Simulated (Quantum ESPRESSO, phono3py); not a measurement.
# SrCl2 (Fm-3m): thermal conductivity from displaced supercells, part 10 of 11

How well does the lattice of SrCl2 conduct heat, and how do the transport settings change the answer?

What experiment has found for this phase:
- thermal conductivity 2.3 W/m/K near room temperature (given in “Predicting the lattice thermal conductivity of solids by solving the Boltzmann transport equation: AFLOW - AAPL an automated, accurate and efficient framework”, 2017, arXiv:1611.05481)

Quantum ESPRESSO 7.5 and phono3py 4.10.0; DFT PBE, scalar-relativistic, plane waves, GBRV ultrasoft pseudopotentials (the session's first sound run).

So far, κ at 300 K (W/m/K): step 11 (relaxation-time solution, third order supercell 2×2×2, pair …) 2.02; step 22 (boundary mean free path 100 micrometre) 2.01; step 23 (solver LBTE) 2.05; step 24 (solver RTA with coherences (SMM19)) 2.21; step 25 (delta function Gaussian, sigma 0.01 THz) 2.05.

## (26) Gaussian smearing, third order supercell 2×2×2, pair cutoff 3.67 Å (run 2)

Level of this step: DFT PBE, scalar-relativistic, plane waves, GBRV ultrasoft pseudopotentials; phono3py on Quantum ESPRESSO's forces (phono3py).

A Gaussian replaces the tetrahedron method for energy conservation; its width must match the mesh.

File phono3py.yaml:

```yaml
phono3py:
  version: "4.10.0"
  frequency_unit_conversion_factor: 15.633302
  symmetry_tolerance: 1.00000e-05

physical_unit:
  atomic_mass: "AMU"
  length: "angstrom"
  force: "eV/angstrom"

space_group:
  type: "Fm-3m"
  number: 225
  Hall_symbol: "-F 4 2 3"

primitive_matrix:
- [  1.000000000000000,  0.000000000000000,  0.000000000000000 ]
- [  0.000000000000000,  1.000000000000000,  0.000000000000000 ]
- [  0.000000000000000,  0.000000000000000,  1.000000000000000 ]

supercell_matrix:
- [   2,   0,   0 ]
- [   0,   2,   0 ]
- [   0,   0,   2 ]

# [primitive_cell block left out]
unit_cell:
  lattice:
  - [     0.000000000000000,     3.519622875000001,     3.519622875000001 ] # a
  - [     3.519622875000002,     0.000000000000000,     3.519622875000000 ] # b
  - [     3.519622875000002,     3.519622875000000,     0.000000000000000 ] # c
  points:
  - symbol: Sr # 1
    coordinates: [  0.000000000000000,  0.000000000000000,  0.000000000000000 ]
    mass: 87.620000
    reduced_to: 1
  - symbol: Cl # 2
    coordinates: [  0.250000000000000,  0.250000000000000,  0.250000000000000 ]
    mass: 35.453000
    reduced_to: 2
  - symbol: Cl # 3
    coordinates: [  0.750000000000000,  0.750000000000000,  0.750000000000000 ]
    mass: 35.453000
    reduced_to: 3

# [supercell block left out]
phonon_supercell_matrix:
- [   2,   0,   0 ]
- [   0,   2,   0 ]
- [   0,   0,   2 ]

# [phonon_primitive_cell block left out]
# [phonon_supercell block left out]
nac:
  born_effective_charge:
  - # 1 (Sr)
    - [  2.497200000000000,  0.000000000000000,  0.000000000000000 ]
    - [  0.000000000000000,  2.497200000000000,  0.000000000000000 ]
    - [  0.000000000000000,  0.000000000000000,  2.497200000000000 ]
  - # 2 (Cl)
    - [ -1.248600000000000,  0.000000000000000,  0.000000000000000 ]
    - [  0.000000000000000, -1.248600000000000,  0.000000000000000 ]
    - [  0.000000000000000,  0.000000000000000, -1.248600000000000 ]
  - # 3 (Cl)
    - [ -1.248600000000000,  0.000000000000000,  0.000000000000000 ]
    - [  0.000000000000000, -1.248600000000000,  0.000000000000000 ]
    - [  0.000000000000000,  0.000000000000000, -1.248600000000000 ]
  dielectric_constant:
    - [  2.879700000000000,  0.000000000000000,  0.000000000000000 ]
    - [  0.000000000000000,  2.879700000000000,  0.000000000000000 ]
    - [  0.000000000000000,  0.000000000000000,  2.879700000000000 ]
  unit_conversion_factor: 14.399652
```

Started as:

```
$ phono3py phono3py.yaml --mesh 15 15 15 --br --isotope --sigma 0.4 --ts 100 300 600
```

What it wrote:

```text
[banner, memory and clock lines left out]
Rust backend (phonors) using rayon (8 threads).
Running in phono3py.load mode.
Spglib version 2.8.0
----------------------------- General settings -----------------------------
Run mode: conductivity-RTA
HDF5 data compression filter: gzip
Crystal structure was read from "phono3py.yaml".
Supercell (dim): [2 2 2]
Phonon supercell (dim-fc2): [2 2 2]
Primitive matrix:
  [1. 0. 0.]
  [0. 1. 0.]
  [0. 0. 1.]
Spacegroup: Fm-3m (225)
Use -v option to watch primitive cell, unit cell, and supercell structures.
[...]
5.617   (   2.533    7.708   -0.000)    8.114
   5.698   (   0.700   -7.443    0.000)    7.475
=================== End of collection of collisions ===================
----------- Thermal conductivity (W/m-k) for sigma=0.4 -----------
#  T(K)        xx         yy         zz         yz         xz         xy
  100.0       5.790      5.790      5.790     -0.000      0.000      0.000
  300.0       1.914      1.914      1.914     -0.000      0.000      0.000
  600.0       0.960      0.960      0.960     -0.000      0.000      0.000

Thermal conductivity related properties and sigma 0.4
were written into "kappa-m151515-s0.4.hdf5".
Summary of calculation was written in "phono3py.yaml".
```

Elapsed: 3.2 s, on 8 threads of Arm Neoverse V2, shared host.

Numbers from this step:

* κ at 300 K: 1.914 W/m/K
* κ xx, yy, zz at 300 K: 1.914, 1.914, 1.914 W/m/K

With a width of 0.4 THz κ at 300 K is 1.91 W/(m K), -5.0 % from the tetrahedron value; a width this large blurs energy conservation.

For the κ at 300 K, step 25 gave 2.05 W/m/K; this run, with sigma 0.4 THz, gives 1.91 W/m/K (-7 %).

## (27) Two-phonon phase space, third order supercell 2×2×2, pair cutoff 3.67 Å

The two-phonon density of states counts the channels open to a mode, without matrix elements.

phono3py.yaml is that of step 26.

Started as:

```
$ phono3py phono3py.yaml --mesh 17 17 17 --jdos --gp 0 --num-freq-points 80
```

What it wrote:

```text
[banner, memory and clock lines left out]
Rust backend (phonors) using rayon (8 threads).
Running in phono3py.load mode.
Spglib version 2.8.0
----------------------------- General settings -----------------------------
Run mode: jdos
HDF5 data compression filter: gzip
Crystal structure was read from "phono3py.yaml".
Supercell (dim): [2 2 2]
Phonon supercell (dim-fc2): [2 2 2]
Primitive matrix:
  [1. 0. 0.]
  [0. 1. 0.]
  [0. 0. 1.]
Spacegroup: Fm-3m (225)
Use -v option to watch primitive cell, unit cell, and supercell structures.
NAC parameters were read from "phono3py.yaml".
fc3 was read from "fc3.hdf5".
fc2 was read from "fc2.hdf5".
----------------------------- Force constants ------------------------------
Max drift of fc3: 0.00002107 (zyx) 0.00002107 (zyx) 0.00002107 (zxy)
Max drift of fc2: 0.00000000 (yy) 0.00000000 (xx)
--------------------------- Calculation settings ---------------------------
Non-analytical term correction (NAC): True
NAC unit conversion factor:  14.39965
BZ integration: Tetrahedron-method
Cutoff frequency: 0.01
Number of frequency sampling points: 80
Mesh sampling: [ 17 17 17 ]
Generating grid system ... [ 17 17 17 ]
  PRB 50, 13035(R) (1994), PRB 55, 10355 (1997)
  G-cutoff distance: 0.94, Number of G-points: 307, Lambda: 0.17
--------------------------------- Joint DOS ---------------------------------
Running harmonic phonon calculations...
======================= Grid point 0 (1/1) =======================
q-point: ( 0.00  0.00  0.00)
Number of triplets: 165
Frequency
   0.000
   0.000
   0.000
   3.775
   3.775
   3.775
   5.127
   5.127
   5.127
Tetrahedron method is used.
Calculations at 80 frequency points are divided into 8 batches.
1/8: [ 1  2  3  4  5  6  7  8  9 10]
2/8: [11 12 13 14 15 16 17 18 19 20]
3/8: [21 22 23 24 25 26 27 28 29 30]
4/8: [31 32 33 34 35 36 37 38 39 40]
5/8: [41 42 43 44 45 46 47 48 49 50]
6/8: [51 52 53 54 55 56 57 58 59 60]
7/8: [61 62 63 64 65 66 67 68 69 70]
8/8: [71 72 73 74 75 76 77 78 79 80]
JDOS is written into "jdos-m171717-g0.dat".
```

Run time: 0.52 s. Hardware: 8 threads.

Table of joint density of states at Gamma by frequency; read off at these points:

| frequency (THz) | absorption class (1/THz) | decay class (1/THz) |
| --- | --- | --- |
| 0.00 | 0 | 0 |
| 0.17 | 28.4 | 9.8e-4 |
| 0.50 | 22.0 | 0.00878 |
| 0.83 | 25.2 | 0.0404 |
| 0.99 | 28.3 | 0.0559 |
| 1.32 | 23.8 | 0.114 |
| 1.82 | 19.0 | 0.224 |
| 2.31 | 17.5 | 0.391 |
| 2.64 | 12.3 | 0.549 |
| 3.14 | 14.8 | 0.877 |
| 3.63 | 6.59 | 1.46 |
| 4.13 | 2.54 | 2.76 |
| 4.46 | 1.44 | 4.58 |
| 4.95 | 0.551 | 8.57 |
| 5.45 | 0.269 | 11.1 |
| 5.78 | 0.148 | 12.6 |
| 6.28 | 0 | 11.7 |
| 6.77 | 0 | 12.6 |
| 7.27 | 0 | 15.3 |
| 7.60 | 0 | 16.3 |
| 8.09 | 0 | 15.3 |
| 8.59 | 0 | 11.7 |
| 8.92 | 0 | 19.9 |
| 9.41 | 0 | 8.37 |
| 9.91 | 0 | 8.38 |
| 10.40 | 0 | 5.68 |
| 10.73 | 0 | 3.74 |
| 11.23 | 0 | 5.44 |
| 11.72 | 0 | 0.643 |
| 12.22 | 0 | 0.308 |
| 12.55 | 0 | 0.177 |
| 13.05 | 0 | 0 |

Distinct peaks of the joint density of states at Gamma (absorption class) stand at 0.17, 0.99 and 3.14 THz; the one at 0.17 THz is strongest.

## (28) Without the dipole term, third order supercell 2×2×2, pair cutoff 3.67 Å

Dropping the dipole term tests how much its part of the interpolation matters for κ.

phono3py.yaml is that of step 27.

Started as:

```
$ phono3py phono3py.yaml --mesh 15 15 15 --br --isotope --nonac --ts 100 300 600
```

What it wrote:

```text
Rust backend (phonors) using rayon (8 threads).
Running in phono3py.load mode.
Spglib version 2.8.0
----------------------------- General settings -----------------------------
Run mode: conductivity-RTA
HDF5 data compression filter: gzip
Crystal structure was read from "phono3py.yaml".
Supercell (dim): [2 2 2]
Phonon supercell (dim-fc2): [2 2 2]
Primitive matrix:
  [1. 0. 0.]
  [0. 1. 0.]
  [0. 0. 1.]
Spacegroup: Fm-3m (225)
Use -v option to watch primitive cell, unit cell, and supercell structures.
fc3 was read from "fc3.hdf5".
fc2 was read from "fc2.hdf5".
----------------------------- Force constants ------------------------------
Max drift of fc3: 0.00002107 (zyx) 0.00002107 (zyx) 0.00002107 (zxy)
Max drift of fc2: 0.00000000 (yy) 0.00000000 (xx)
--------------------------- Calculation settings ---------------------------
BZ integration: Tetrahedron-method
Temperature:  100.0  300.0  600.0
Cutoff frequency: 0.01
Mesh sampling: [ 15 15 15 ]
Generating grid system ... [ 15 15 15 ]
fc3-r2q-transformation over three atoms: True
--------------------------- Phonon calculations ----------------------------
Running harmonic phonon calculations...
-------------------- Lattice thermal conductivity (RTA) --------------------
Running heat capacity calculations...
Running velocity calculations...
Running isotope scattering calculations with tetrahedron method...
======================= Grid point 0 (1/120) =======================
q-point: ( 0.00  0.00  0.00)
Boundary mean free path (millimeter): 1000.000
Mass variance parameters: 6.10e-05 5.83e-04 5.83e-04
Number of triplets: 120
Frequency     group velocity (x, y, z)     |gv|
   0.000   (   0.000    0.000    0.000)    0.000
   0.000   (   0.000    0.000    0.000)    0.000
   0.000   (   0.000    0.000    0.000)    0.000
   3.775   (   0.000    0.000    0.000)    0.000
   3.775   (   0.000    0.000    0.000)    0.000
   3.775   (   0.000    0.000    0.000)    0.000
   5.127   (   0.000    0.000    0.000)    0.000
   5.127   (   0.000    0.000    0.000)    0.000
   5.127   (   0.000    0.000    0.000)    0.000
======================= Grid point 1 (2/120) =======================
q-point: ( 0.07  0.00  0.00)
Boundary mean free path (millimeter): 1000.000
Mass variance parameters: 6.10e-05 5.83e-04 5.83e-04
Number of triplets: 344
Frequency     group velocity (x, y, z)     |gv|
   0.422   ( -14.588   14.588   14.588)   25.268
   0.422   ( -14.588   14.588   14.588)   25.268
   0.696   ( -24.235   24.235   24.235)   41.977
   3.789   (  -1.000    1.000    1.000)    1.733
   3.789   (  -1.000    1.000    1.000)    1.733
   3.827   (  -3.606    3.606    3.606)    6.245
   5.106   (   1.467   -1.467   -1.467)    2.542
[...]
[117 grid points left out]
======================= Grid point 802 (120/120) =======================
q-point: (-0.27  0.47  0.20)
Boundary mean free path (millimeter): 1000.000
Mass variance parameters: 6.10e-05 5.83e-04 5.83e-04
Number of triplets: 904
Frequency     group velocity (x, y, z)     |gv|
[...]
2.384   (  -0.604    6.690   -0.000)    6.717
   2.557   (  -8.812   -5.698    0.000)   10.494
   3.303   (  -2.357   19.648   -0.000)   19.789
   3.468   (  -0.593  -15.439    0.000)   15.451
   4.242   (   0.344   23.054   -0.000)   23.056
   4.474   (  -1.553  -23.740    0.000)   23.791
   5.663   (   3.934    7.795   -0.000)    8.732
   5.751   (   0.596   -7.326    0.000)    7.351
=================== End of collection of collisions ===================
----------- Thermal conductivity (W/m-k) with tetrahedron method -----------
#  T(K)        xx         yy         zz         yz         xz         xy
  100.0       4.821      4.821      4.821     -0.000      0.000      0.000
  300.0       1.626      1.626      1.626     -0.000      0.000      0.000
  600.0       0.818      0.818      0.818     -0.000      0.000      0.000

Thermal conductivity related properties were written into
"kappa-m151515.hdf5".
Summary of calculation was written in "phono3py.yaml".
```

Elapsed: 4.9 s, on 8 threads; 32 s of CPU time.

This step gave:

| Item | Value |
| --- | --- |
| κ at 300 K | 1.626 W/m/K |
| κ xx, yy, zz at 300 K | 1.626, 1.626, 1.626 W/m/K |

W/m/K. Kappa, by row:

```
T (K)      xx      yy      zz  yz  xz  xy
  100   4.821   4.821   4.821   0   0   0
  300   1.626   1.626   1.626   0   0   0
  600  0.8178  0.8178  0.8178   0   0   0
```

κ at 300 K goes from 2.02 to 1.63 W/(m K). Only the interpolation between the solved wavevectors changes, and the fewer these are, the more it matters.

## (29) A changed mass, third order supercell 2×2×2, pair cutoff 3.67 Å

Changing one mass at fixed force constants separates the effect of mass from that of bonding.

phono3py.yaml is that of step 28.

Started as:

```
$ phono3py phono3py.yaml --mesh 15 15 15 --br --mass 70.096 35.453 35.453 --ts 100 300 600
```

What it wrote:

```text
[banner, memory and clock lines left out]
Rust backend (phonors) using rayon (8 threads).
Running in phono3py.load mode.
Spglib version 2.8.0
----------------------------- General settings -----------------------------
Run mode: conductivity-RTA
HDF5 data compression filter: gzip
Crystal structure was read from "phono3py.yaml".
Supercell (dim): [2 2 2]
Phonon supercell (dim-fc2): [2 2 2]
Primitive matrix:
  [1. 0. 0.]
  [0. 1. 0.]
  [0. 0. 1.]
Spacegroup: Fm-3m (225)
Use -v option to watch primitive cell, unit cell, and supercell structures.
NAC parameters were read from "phono3py.yaml".
fc3 was read from "fc3.hdf5".
fc2 was read from "fc2.hdf5".
----------------------------- Force constants ------------------------------
Max drift of fc3: 0.00002107 (zyx) 0.00002107 (zyx) 0.00002107 (zxy)
Max drift of fc2: 0.00000000 (yy) 0.00000000 (xx)
--------------------------- Calculation settings ---------------------------
Non-analytical term correction (NAC): True
NAC unit conversion factor:  14.39965
BZ integration: Tetrahedron-method
Temperature:  100.0  300.0  600.0
Cutoff frequency: 0.01
Mesh sampling: [ 15 15 15 ]
Generating grid system ... [ 15 15 15 ]
fc3-r2q-transformation over three atoms: True
--------------------------- Phonon calculations ----------------------------
  PRB 50, 13035(R) (1994), PRB 55, 10355 (1997)
  G-cutoff distance: 0.94, Number of G-points: 307, Lambda: 0.17
Running harmonic phonon calculations...
-------------------- Lattice thermal conductivity (RTA) --------------------
Running heat capacity calculations...
Running velocity calculations...
======================= Grid point 0 (1/120) =======================
q-point: ( 0.00  0.00  0.00)
Boundary mean free path (millimeter): 1000.000
Number of triplets: 120
Frequency     group velocity (x, y, z)     |gv|
   0.000   (   0.000    0.000    0.000)    0.000
   0.000   (   0.000    0.000    0.000)    0.000
   0.000   (   0.000    0.000    0.000)    0.000
   3.980   (   0.000    0.000    0.000)    0.000
   3.980   (   0.000    0.000    0.000)    0.000
   3.980   (   0.000    0.000    0.000)    0.000
   5.127   (   0.000    0.000    0.000)    0.000
   5.127   (   0.000    0.000    0.000)    0.000
   5.127   (   0.000    0.000    0.000)    0.000
======================= Grid point 1 (2/120) =======================
q-point: ( 0.07  0.00  0.00)
Boundary mean free path (millimeter): 1000.000
Number of triplets: 344
Frequency     group velocity (x, y, z)     |gv|
   0.465   ( -16.099   16.099   16.099)   27.884
   0.465   ( -16.099   16.099   16.099)   27.884
   0.663   ( -23.210   23.210   23.210)   40.200
   3.982   (  -0.132    0.132    0.132)    0.229
   3.982   (  -0.132    0.132    0.132)    0.229
   5.112   (   1.097   -1.097   -1.097)    1.901
   5.112   (   1.097   -1.097   -1.097)    1.901
[...]
[117 grid points left out]
======================= Grid point 802 (120/120) =======================
q-point: (-0.27  0.47  0.20)
Boundary mean free path (millimeter): 1000.000
Number of triplets: 904
Frequency     group velocity (x, y, z)     |gv|
[...]
2.516   (  -9.261   -5.982    0.000)   11.025
   2.676   (   3.956    0.851   -0.000)    4.047
   3.573   (  -4.167   20.624   -0.000)   21.041
   3.711   (   2.039  -12.485    0.000)   12.651
   4.331   (   1.003   16.305   -0.000)   16.336
   4.527   (  -0.800  -22.114    0.000)   22.128
   5.626   (   2.277    7.563   -0.000)    7.898
   5.703   (   0.688   -7.288    0.000)    7.320
=================== End of collection of collisions ===================
----------- Thermal conductivity (W/m-k) with tetrahedron method -----------
#  T(K)        xx         yy         zz         yz         xz         xy
  100.0       6.714      6.714      6.714     -0.000      0.000      0.000
  300.0       2.210      2.210      2.210     -0.000      0.000      0.000
  600.0       1.106      1.106      1.106     -0.000      0.000      0.000

Thermal conductivity related properties were written into
"kappa-m151515.hdf5".
Summary of calculation was written in "phono3py.yaml".
```

Wall time 3.7 s (8 threads).

Numbers from this step:

| Property | Result |
| --- | --- |
| κ at 300 K | 2.21 W/m/K |
| κ xx, yy, zz at 300 K | 2.21, 2.21, 2.21 W/m/K |

W/m/K. Kappa, by row:

```
T (K)     xx     yy     zz  yz  xz  xy
  100  6.714  6.714  6.714   0   0   0
  300   2.21   2.21   2.21   0   0   0
  600  1.106  1.106  1.106   0   0   0
```

Without isotope scattering in either run, κ at 300 K goes from 2.03 to 2.21 W/(m K).

(Part 10 of 11 ends here.)

[Logs are printed without paths, hosts, clocks, repeated set-up lines and the standing remarks that a program may print on its own settings, such as how far it seeks lower states.]

[Hosts, paths, dates, database ids (printed as entryN), source tags and the programs' standing remarks are cut or masked in the printed files.]

[A step with changed settings may run another functional than the one named; its input shows which.]

[Of the runs on displaced cells, only some may be shown.]
